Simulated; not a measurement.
**Optical response of a layer of MgVBr2O**

A sheet has no bulk dielectric constant, so the results for MgVBr2O are given per area.

Main program and level: unnamed code; DFT, PBE+U, plane-wave PAW, default files, scalar-relativistic, independent-particle optical response without local fields.

## (1) Starting point

The cell holds 5 atoms: 2 Br, 1 V, 1 Mg and 1 O. Its edges and angles: a = 4.344 Å, b = 3.979 Å, c = 31.111 Å, α = 90.0°, β = 90.0°, γ = 90.0°. It derives from MgVBr2O. One layer cut from layered MgVBr2O. Vacuum lies along c. The height across the vacuum is the one that the program set for its solve, not the one typed.

## (2) Relaxation

The structure was built or cut out here, so it is relaxed before any spectrum is computed.

This step: DFT, PBE+U, plane-wave PAW, default files, scalar-relativistic, relaxation.

input.yaml

```yaml
crystal:
  lattice:
    - [4.34447765, 0.0, 0.0]
    - [0.00029327, 3.9789696, 0.0]
    - [0.0, 0.0, 19.65531238]
  atoms:
    - { symbol: Br, position: [0.0, 0.0, 0.40701465] }
    - { symbol: Br, position: [2.213e-05, 0.00023353, 0.59298535] }
    - { symbol: V, position: [1.107e-05, 0.50011676, 0.5], spin: 2.0 }
    - { symbol: Mg, position: [0.50001107, 0.00011676, 0.5] }
    - { symbol: O, position: [0.50001107, 0.50011676, 0.5] }
  periodic: [true, true, false]
magnetization:
  spin_polarized: true
kpoints:
  mp_grid: { grid: [6, 7, 1] }
scf:
  occupations: { method: fermi_dirac, width: 0.05 }
hamiltonian:
  xc: pbe
  pseudopotentials: { kind: paw }
  hubbard: [{ species: V, l: d, u_eff: 3.25 }]
output:
  forces: true
  stress: true
relax:
  f_tol: 0.02
  max_steps: 50
  cell: {}
```

The run is started by

```bash
dft run input.yaml --threads 4 --pin off --max-ram 8192MiB --backend cpu --events-out ev --progress --plain --runs-dir out
```

Numbers of over 12 decimals in the logs are rounded to 6 here.

What it wrote:

```text
Warning: crystal.periodic: the lattice vector that does not repeat stood 0.000° off the slab's normal, 19.655 Å along it as the deck builds it. The run solves the slab on a vector along the normal, 31.111 Å long, with every atom where it was (on the deck's vector they left 16.00 Å outside them, and the widest stretch free of ions among them is 1.83 Å). A fractional position that the run reports is one of the run's ce [...]
crystal.periodic: the lattice vector that does not repeat stood 0.000° off the slab's normal, 19.655 Å along it as the deck builds it. The run solves the slab on a vector along the normal, 31.111 Å long, with every atom where it was (on the deck's vector they left 16.00 Å outside them, and the widest stretch free of ions among them is 1.83 Å). A fractional position that the run reports is one of the run's cell, which [...]
Br: projections on atomic orbitals take those of the free atom [Ar 3d10] 4s2 4p5, of charge +0.00 (hamiltonian.pseudopotentials.projection_atoms); the dataset's partial waves leave at most 2.8e-6 of an orbital's norm unspanned inside its sphere
V: projections on atomic orbitals take those of the free atom [Ne] 3s2 3p6 3d3 4s2, of charge +0.00 (hamiltonian.pseudopotentials.projection_atoms); the dataset's partial waves leave at most 5.8e-7 of an orbital's norm unspanned inside its sphere
Mg: projections on atomic orbitals take those of the free atom [He] 2s2 2p6 3s2, of charge +0.00 (hamiltonian.pseudopotentials.projection_atoms); the dataset's partial waves leave at most 2.0e-8 of an orbital's norm unspanned inside its sphere
O: projections on atomic orbitals take those of the free atom [He] 2s2 2p4, of charge +0.00 (hamiltonian.pseudopotentials.projection_atoms); the dataset's partial waves leave at most 1.9e-8 of an orbital's norm unspanned inside its sphere
Engine: dft, aarch64-unknown-linux-gnu
Pseudopotentials: kind: paw
Pseudopotential: Br, paw, valence charge 7, recommended cutoff 420 eV (normal), Br.paw
Pseudopotential: V, paw, valence charge 13, recommended cutoff 420 eV (normal), V.paw
Pseudopotential: Mg, paw, valence charge 10, recommended cutoff 420 eV (normal), Mg.paw
Pseudopotential: O, paw, valence charge 6, recommended cutoff 420 eV (normal), O.paw
Functional definition: PBE
  parameter kappa = 0.804
  parameter beta = 0.066725
  exchange = pbe_x(kappa = kappa, mu = beta*pi^2/3)
  correlation = pbe_c(beta = beta)
Crystal: 5 atoms, lattice volume = 537.795 Å³
Basis set: ecut = 420 eV, 10525 PW (Γ), exchange–correlation on 60×54×432 points (8 copies of the dense FFT grid, shifted against one another)
Bands: 28, of which v1, the nominal top of the filled ones, is band 22 counted from 1 (21 counted from 0)
Symmetry: 2 space group operations
Space group: P-1 (ITA 2), of the structure as read, at distance tolerance 8.1e-5 Å
Magnetic group: BNS 2.4 (UNI 4), of the structure as read, at distance tolerance 8.1e-5 Å
k-points: 22 of 42
Non-local potential: Br, projectors of the file, l = 0: 2, l = 1: 2, l = 2: 2
Non-local potential: V, projectors of the file, l = 0: 3, l = 1: 2, l = 2: 3, l = 3: 1
Non-local potential: Mg, projectors of the file, l = 0: 3, l = 1: 2, l = 2: 1
Non-local potential: O, projectors of the file, l = 0: 2, l = 1: 2, l = 2: 1
PAW form: soft (Blöchl's): semilocal exchange-correlation on the pseudo side does not see the compensation charge
PAW one-centre angular grid: Br, 110 points (default); XC on 64 Gauss nodes
PAW one-centre angular grid: V, 590 points (default); XC on 64 Gauss nodes
PAW one-centre angular grid: Mg, 110 points (default); XC on 64 Gauss nodes
PAW one-centre angular grid: O, 110 points (default); XC on 64 Gauss nodes
Initial density: superposition of atomic densities (neutral atoms: chi_scale 0, normalization atom)
Starting moments: Σ|m| = 2 μB on 1 of 5 sites
Initial wavefunctions: pseudopotential atomic-orbital guess
Functional: x = pbe(κ = 0.804, μ = 0.219515), c = pbe(β = 0.066725)
SCF iter   1: F=—  HF=-10974.116678 eV  |F-HF|=—  |Δ(HF+E_count)|=         —  Δρ=2.65e-2 (↑2.65e-2 ↓2.10e-2)  dr2=1.04e1  dr2_m=9.68e-1  M=3.000 μB ∫|m|=3.261 μB  β_m=1.00  ethr=3.10e-3  ⟨swp⟩=18.7  Hψ=9789  notcnv=0
preconditioner: auto → none  [metal: Δε(μ)=0.095 eV  Ē_g=9.332 eV  σ=0.050 eV  W_gap=0.43  n_scr=56 (ndim 8)  ℏωp=8.0 eV  f_vac=0.771  D(μ)=0.81/eV (n_scr^D=4)  sad-step TF]
SCF iter   2: F=—  HF=-10973.017713 eV  |F-HF|=—  |Δ(HF+E_count)|=    1.10e0  Δρ=9.24e-3 (↑9.24e-3 ↓7.81e-3)  dr2=2.73e0  dr2_m=1.14e-2  M=3.000 μB ∫|m|=3.305 μB  β_m=1.00  ethr=3.10e-3  ⟨swp⟩=3.2  Hψ=2937  notcnv=0  defer=49
preconditioner: auto → Resta (q_TF=auto, 1.791 Å⁻¹)  ε∞=1.7  [insulator: Δε(μ)=1.022 eV  Ē_g=9.354 eV  σ=0.050 eV  W_gap=1.00  n_scr=56 (ndim 8)  ℏωp=8.0 eV  f_vac=0.769  D(μ)=0.00/eV (n_scr^D=0)  ε∞_Penn≈1.7  vacuum switching on, ρ_ref=6.3e-3 e/Å³]
spin=Collinear: Resta preconditioning applied to the charge; magnetization (m = ρ↑ − ρ↓) channel mixes plain (no charge-response kernel on spin).
SCF iter   3: F=—  HF=-10972.875516 eV  |F-HF|=—  |Δ(HF+E_count)|=   1.42e-1  Δρ=5.87e-3 (↑5.87e-3 ↓5.34e-3)  dr2=4.29e-1  dr2_m=5.34e-3  M=3.000 μB ∫|m|=3.243 μB  β_m=0.30  ethr=3.10e-3  ⟨swp⟩=3.5  Hψ=2752  notcnv=0  defer=40
SCF iter   4: F=—  HF=-10973.016364 eV  |F-HF|=—  |Δ(HF+E_count)|=   1.41e-1  Δρ=2.28e-3 (↑2.28e-3 ↓1.48e-3)  dr2=7.87e-2  dr2_m=3.02e-3  M=3.000 μB ∫|m|=3.214 μB  β_m=0.30  ethr=9.98e-4  ⟨swp⟩=3.5  Hψ=2576  notcnv=0  defer=39
SCF iter   5: F=—  HF=-10973.142475 eV  |F-HF|=—  |Δ(HF+E_count)|=   1.26e-1  Δρ=1.32e-3 (↑8.89e-4 ↓1.32e-3)  dr2=2.22e-2  dr2_m=1.45e-3  M=3.000 μB ∫|m|=3.201 μB  β_m=1.00  ethr=1.83e-4  ⟨swp⟩=3.7  Hψ=2769  notcnv=0  defer=39
SCF iter   6: F=—  HF=-10973.210109 eV  |F-HF|=—  |Δ(HF+E_count)|=   6.76e-2  Δρ=5.63e-4 (↑5.63e-4 ↓3.66e-4)  dr2=3.18e-3  dr2_m=1.39e-4  M=3.000 μB ∫|m|=3.182 μB  β_m=0.30  ethr=5.17e-5  ⟨swp⟩=2.2  Hψ=2419  notcnv=0  defer=39
SCF iter   7: F=—  HF=-10973.246853 eV  |F-HF|=—  |Δ(HF+E_count)|=   3.67e-2  Δρ=2.59e-4 (↑2.59e-4 ↓1.86e-4)  dr2=3.26e-4  dr2_m=1.27e-4  M=3.000 μB ∫|m|=3.175 μB  β_m=0.30  ethr=7.39e-6  ⟨swp⟩=3.0  Hψ=2408  notcnv=0  defer=39
Mixer restart at iter 7: flushing history
spin-set hold released at iteration 7 (site moments contracting): the magnetisation degrees of freedom join the quasi-Newton model from the next iteration; the mixer history was flushed
[...]
- [0, 0, 31.110624]
  atoms:
    - { symbol: Br, position: [8.233614727989646e-6, 0.000111227, 0.257317] }
    - { symbol: Br, position: [1.3902385272056293e-5, 0.000122297, 0.374470] }
    - { symbol: V, position: [1.1068000000022975e-5, 0.500117, 0.315894] }
    - { symbol: Mg, position: [0.500011, 0.000116762, 0.315894] }
    - { symbol: O, position: [0.500011, 0.500117, 0.315894] }
--- Search for a lower minimum behind the relaxation: the rows below count on from the relaxation's ---
SCF iter   1: F=—  HF=-10974.002289 eV  |F-HF|=—  |Δ(HF+E_count)|=         —  Δρ=2.52e-2 (↑2.52e-2 ↓2.02e-2)  dr2=1.05e1  dr2_m=7.20e-1  M=3.000 μB ∫|m|=3.237 μB  β_m=1.00  ethr=3.10e-3  ⟨swp⟩=18.7  Hψ=9833  notcnv=0
preconditioner: auto → none  [metal: Δε(μ)=0.092 eV  Ē_g=9.342 eV  σ=0.050 eV  W_gap=0.42  n_scr=56 (ndim 8)  ℏωp=8.0 eV  f_vac=0.772  D(μ)=0.83/eV (n_scr^D=4)  sad-step TF]
SCF iter   2: F=—  HF=-10972.949149 eV  |F-HF|=—  |Δ(HF+E_count)|=    1.05e0  Δρ=9.21e-3 (↑9.21e-3 ↓7.89e-3)  dr2=2.74e0  dr2_m=1.24e-2  M=3.000 μB ∫|m|=3.304 μB  β_m=1.00  ethr=3.10e-3  ⟨swp⟩=3.4  Hψ=2910  notcnv=0  defer=49
preconditioner: auto → Resta (q_TF=auto, 1.791 Å⁻¹)  ε∞=1.7  [insulator: Δε(μ)=1.020 eV  Ē_g=9.392 eV  σ=0.050 eV  W_gap=1.00  n_scr=56 (ndim 8)  ℏωp=8.0 eV  f_vac=0.769  D(μ)=0.00/eV (n_scr^D=0)  ε∞_Penn≈1.7  vacuum switching on, ρ_ref=6.4e-3 e/Å³]
spin=Collinear: Resta preconditioning applied to the charge; magnetization (m = ρ↑ − ρ↓) channel mixes plain (no charge-response kernel on spin).
SCF iter   3: F=—  HF=-10972.844546 eV  |F-HF|=—  |Δ(HF+E_count)|=   1.05e-1  Δρ=5.88e-3 (↑5.88e-3 ↓5.36e-3)  dr2=4.29e-1  dr2_m=5.92e-3  M=3.000 μB ∫|m|=3.245 μB  β_m=0.30  ethr=3.10e-3  ⟨swp⟩=3.4  Hψ=2728  notcnv=0  defer=41
SCF iter   4: F=—  HF=-10973.001662 eV  |F-HF|=—  |Δ(HF+E_count)|=   1.57e-1  Δρ=2.29e-3 (↑2.29e-3 ↓1.48e-3)  dr2=7.85e-2  dr2_m=3.53e-3  M=3.000 μB ∫|m|=3.216 μB  β_m=0.30  ethr=9.98e-4  ⟨swp⟩=3.4  Hψ=2571  notcnv=0  defer=40
SCF iter   5: F=—  HF=-10973.137811 eV  |F-HF|=—  |Δ(HF+E_count)|=   1.36e-1  Δρ=1.49e-3 (↑9.85e-4 ↓1.49e-3)  dr2=2.97e-2  dr2_m=1.57e-3  M=3.000 μB ∫|m|=3.203 μB  β_m=1.00  ethr=1.82e-4  ⟨swp⟩=3.8  Hψ=2795  notcnv=0  defer=40
SCF iter   6: F=—  HF=-10973.207976 eV  |F-HF|=—  |Δ(HF+E_count)|=   7.02e-2  Δρ=5.29e-4 (↑5.29e-4 ↓3.51e-4)  dr2=2.59e-3  dr2_m=1.60e-4  M=3.000 μB ∫|m|=3.183 μB  β_m=0.30  ethr=6.90e-5  ⟨swp⟩=2.2  Hψ=2399  notcnv=0  defer=39
SCF iter   7: F=—  HF=-10973.246133 eV  |F-HF|=—  |Δ(HF+E_count)|=   3.82e-2  Δρ=2.70e-4 (↑2.70e-4 ↓1.97e-4)  dr2=3.20e-4  dr2_m=1.44e-4  M=3.000 μB ∫|m|=3.176 μB  β_m=0.30  ethr=6.03e-6  ⟨swp⟩=3.1  Hψ=2367  notcnv=0  defer=39
Mixer restart at iter 7: flushing history
spin-set hold released at iteration 7 (site moments contracting): the magnetisation degrees of freedom join the quasi-Newton model from the next iteration; the mixer history was flushed
SCF iter   8: F=—  HF=-10973.265604 eV  |F-HF|=—  |Δ(HF+E_count)|=   1.95e-2  Δρ=2.70e-4 (↑2.70e-4 ↓1.36e-4)  dr2=2.29e-4  dr2_m=1.39e-4  M=3.000 μB ∫|m|=3.169 μB  β_m=0.65  ethr=7.44e-7  ⟨swp⟩=2.5  Hψ=2193  notcnv=0  defer=39
SCF iter   9: F=—  HF=-10973.286609 eV  |F-HF|=—  |Δ(HF+E_count)|=   2.10e-2  Δρ=2.13e-4 (↑1.88e-4 ↓2.13e-4)  dr2=7.43e-4  dr2_m=3.38e-5  M=3.000 μB ∫|m|=3.150 μB  β_m=0.55  ethr=5.32e-7  ⟨swp⟩=3.4  Hψ=2730  notcnv=0  defer=39
SCF iter  10: F=—  HF=-10973.286458 eV  |F-HF|=—  |Δ(HF+E_count)|=   1.51e-4  Δρ=1.08e-4 (↑1.08e-4 ↓3.77e-5)  dr2=3.58e-5  dr2_m=2.35e-5  M=3.000 μB ∫|m|=3.148 μB  β_m=0.65  ethr=5.32e-7  ⟨swp⟩=2.9  Hψ=2475  notcnv=0  defer=40
SCF iter  11: F=—  HF=-10973.286494 eV  |F-HF|=—  |Δ(HF+E_count)|=   3.58e-5  Δρ=3.96e-5 (↑3.71e-5 ↓3.96e-5)  dr2=1.33e-5  dr2_m=5.00e-6  M=3.000 μB ∫|m|=3.146 μB  β_m=0.68  ethr=8.32e-8  ⟨swp⟩=3.0  Hψ=2344  notcnv=0  defer=40
SCF iter  12: F=—  HF=-10973.286500 eV  |F-HF|=—  |Δ(HF+E_count)|=   6.09e-6  Δρ=2.33e-5 (↑2.33e-5 ↓1.18e-5)  dr2=4.72e-6  dr2_m=5.39e-7  M=3.000 μB ∫|m|=3.145 μB  β_m=0.58  ethr=3.10e-8  ⟨swp⟩=2.7  Hψ=2154  notcnv=0  defer=40
iter 13 did not close the SCF: its close was put off for a magnetic moment that had not settled (scf_convergence_deferred on its scf_iter line)
SCF iter  13: F=-10973.286500 eV  HF=-10973.286500 eV  |F-HF|=3.91e-8  |Δ(HF+E_count)|=   3.86e-7  Δρ=5.59e-6 (↑5.59e-6 ↓3.90e-6)  dr2=6.37e-8  dr2_m=9.96e-8  M=3.000 μB ∫|m|=3.144 μB  β_m=0.68  ethr=2.33e-10  ⟨swp⟩=3.0  Hψ=4661  notcnv=0
SCF iter  14: F=-10973.286500 eV  HF=-10973.286500 eV  |F-HF|=2.43e-9  |Δ(HF+E_count)|=   1.07e-7  Δρ=2.04e-6 (↑2.04e-6 ↓1.15e-6)  dr2=1.22e-8  dr2_m=9.77e-9  M=3.000 μB ∫|m|=3.144 μB  ethr=1.48e-10  ⟨swp⟩=2.0  Hψ=3886  notcnv=0
SCF 1 converged in 14 iterations: F = -10973.286500 eV  dr2 = 1.22e-8
a single-point calculation of the run's input, under the relaxation's own `scf.mixing.negative_modes` where the relaxation goes by `scf.lower_state_search: light` itself or types `scf.max_iter`, was made at the relaxed geometry, from the atoms, in 14 SCF iterations in all. It converged +0.0 meV from the relaxation's final energy, with moments (-0.01, -0.01, 2.25, 0.00, 0.03 Bohr magnetons, atom by atom), which does not count as lower, and the relaxation's result stands. No further magnetic order was relaxed to its end, and one can end lower (see `relax.adjacent_minimum`).
SCF converged after 7 iterations
Magnetization: 3.0000 μB (23.0000 up, 20.0000 down)
Absolute magnetization: 3.1439 μB (∫|ρ↑−ρ↓|, with the PAW one-centre terms)
Spin contamination: 0.0119 ħ² per cell (⟨S²⟩ above its minimum at these occupations)
Per-site moments (μB) at R_I (Å): [(-0.010138, 1.111972), (-0.010138, 1.111972), (2.253530, 0.895692), (0.00211359, 0.819399), (0.033401, 0.819399)]
Free energy (F): -10973.286500 eV
Harris-Foulkes:  -10973.286500 eV  (|F-HF|=7.28e-12)
Internal energy: -10973.286500 eV  (E = F + TS)
E sigma→0 (E₀):  -10973.286500 eV
Fermi energy:    -3.801085 eV
--- Per-component energies (eV) ---
  E_band       = -1132.821671
  E_kinetic    = 852.391853
  E_local      = -66633.669322  (includes V_loc(G=0)·N_el)
  E_nonlocal   = 245.037020
  E_hartree    = 32599.921264
  E_xc         = -760.951462
  E_vxc        = -502.196179  (∫ρ·V_xc dr)
  E_hubbard    = 1.016494  (on-site DFT+U / exact-exchange correction)
  E_vhub       = -3.888088  (the Hubbard potential's part of the band-sum identity)
  E_paw        = -6060.765623  (= ΣΔE_a)
  E_vpaw       = -290.342140  (= ΣTr[D̂ρ^β])
  E_aug_tail   = 0.002756  (compensation charges beyond the density's cutoff)
  E_ewald      = 28783.730521
  E_smearing   = -0.000000  (= −TS)
  E_closure    = -0.000000  (closes the sum)
  Σ components = -10973.286500   (vs F -10973.286500, Δ=0.00e0)
--- Forces (eV/Å), atoms counted from 1 ---
  atom   1  Br     0.00001845     0.00008009    -0.00075247
  atom   2  Br    -0.00001845    -0.00008009     0.00075247
  atom   3  V      0.00000000     0.00000000     0.00000000
  atom   4  Mg     0.00000000     0.00000000     0.00000000
  atom   5  O      0.00000000     0.00000000     0.00000000
  max |Σ_I F_I| component: 0.00e0 eV/Å
--- 2D stress c σ (N/m, compression-positive) ---
        0.009560      -0.000383       0.000000
       -0.000384      -0.042051       0.000000
        0.000000       0.000000      -0.000000
  P = ½ c Tr σ = -0.0162 N/m
--- Relaxed structure (3 steps of the walk, 3 accepted, 1 SCFs on fresh bases) ---
  F+E_penalty+E_count = -10973.28649970 eV   max|allowed force component| = 7.525e-4 eV/Å   (the final SCF, on the basis selected at the relaxed cell)
  cell:  # Å, volume = 536.7537 Å³
    - [4.342751, -0.000130039, 0]
    - [0.000174054, 3.972843, 0]
    - [0, 0, 31.110624]
  atoms:
    - { symbol: Br, position: [8.233614727989646e-6, 0.000111227, 0.257317] }
    - { symbol: Br, position: [1.3902385272056293e-5, 0.000122297, 0.374470] }
    - { symbol: V, position: [1.1068000000022975e-5, 0.500117, 0.315894] }
    - { symbol: Mg, position: [0.500011, 0.000116762, 0.315894] }
    - { symbol: O, position: [0.500011, 0.500117, 0.315894] }
```

Wall time 61 s (4 threads of Arm Neoverse V2, shared host); peak memory 1.4 GiB; 3.7 min of CPU time.

With the open boundary the program solves in a cell lengthened to 31.1 Å along the normal; volumes below are of that cell.

Step by step:

```csv
step,energy less that of the first step (eV),largest force component (eV/Å),volume (Å³)
1,0.0000,0.0451,537.80
2,-0.0003,0.0361,537.33
3,-0.0006,0.0007,536.75
4*,-0.0005,0.0008,536.75
4*,-0.0005,0.0008,536.75
```

Relaxation steps marked * repeat the geometry before them on a plane-wave basis chosen anew for their cell, so energy and pressure can jump there.

Forces are held to the 2 operations that the run works with; a distortion that breaks them can't arise in this run.

```csv
cell as run,before,after,change
a (Å),4.344,4.343,-0.0 %
b (Å),3.979,3.973,-0.2 %
```

(Continued in part 2 of 2.)

[Logs are printed without paths, hosts, clocks, repeated set-up lines and the standing remarks that a program may print on its own settings, such as how far it seeks lower states.]

[Hosts, paths, dates, database ids (printed as entryN), source tags and the programs' standing remarks are cut or masked in the printed files.]
